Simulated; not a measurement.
Consider SrCl2, space group Fm-3m.

```cif
data_structure
_symmetry_space_group_name_H-M 'P 1'
_symmetry_Int_Tables_number 1
_cell_length_a 4.9787
_cell_length_b 4.9787
_cell_length_c 4.9787
_cell_angle_alpha 60.000
_cell_angle_beta 60.000
_cell_angle_gamma 60.000
_cell_volume 87.26
loop_
_atom_site_label
_atom_site_type_symbol
_atom_site_fract_x
_atom_site_fract_y
_atom_site_fract_z
_atom_site_occupancy
Sr1 Sr 0.00000 0.00000 0.00000 1
Cl2 Cl 0.25000 0.25000 0.25000 1
Cl3 Cl 0.75000 0.75000 0.75000 1
```

Level of theory: DFT PBE, scalar-relativistic, plane waves, PAW. Run with cutoff 420 eV, 6×6×6 k-mesh, fixed occupations, 2×2×2 q-mesh.

**Question.** Predict the Born charge (rows field, columns displacement).

Neutrality makes the Born charges add up to zero. The most electronegative element, Cl, alone carries negative charge. Symmetry leaves 2 kinds of site among the 3 atoms, and equivalent atoms share their principal values. Mean Born charge (rows field, columns displacement): Sr1 2.50, Cl2 -1.25 e.

Born charge (rows field, columns displacement) (e), principal values of the symmetric part by kind of site:

| atom | atoms with these values | low | middle | high | mean |
| --- | --- | --- | --- | --- | --- |
| Sr1 | 1 | 2.50 | 2.50 | 2.50 | 2.50 |
| Cl2 | 2 | -1.25 | -1.25 | -1.25 | -1.25 |

In full for Sr1:

```
2.50 0.00 0.00
0.00 2.50 0.00
0.00 0.00 2.50
```

Wall times in the study that this comes from, which may hold more runs than are used here (PBE, SrCl2, 3 atoms, cutoff 420 eV), all on 4 threads of Arm Neoverse V1, shared host:

| run | k-mesh | q-mesh | runs | wall time |
| --- | --- | --- | --- | --- |
| SCF | 4×4×4 | – | 1 | 0.83 s |
| cell relaxation | 6×6×6 | – | 2 | 1.4 to 1.5 s each |
| DFPT phonons | 6×6×6 | 2×2×2 | 6 | 20 s each |
| SCF | 6×6×6 | – | 5 | 0.5 to 0.66 s each |

[Logs are printed without paths, hosts, clocks, repeated set-up lines and the standing remarks that a program may print on its own settings, such as how far it seeks lower states.]

[Hosts, paths, dates, database ids (printed as entryN), source tags and the programs' standing remarks are cut or masked in the printed files.]

[A step with changed settings may run another functional than the one named; its input shows which.]
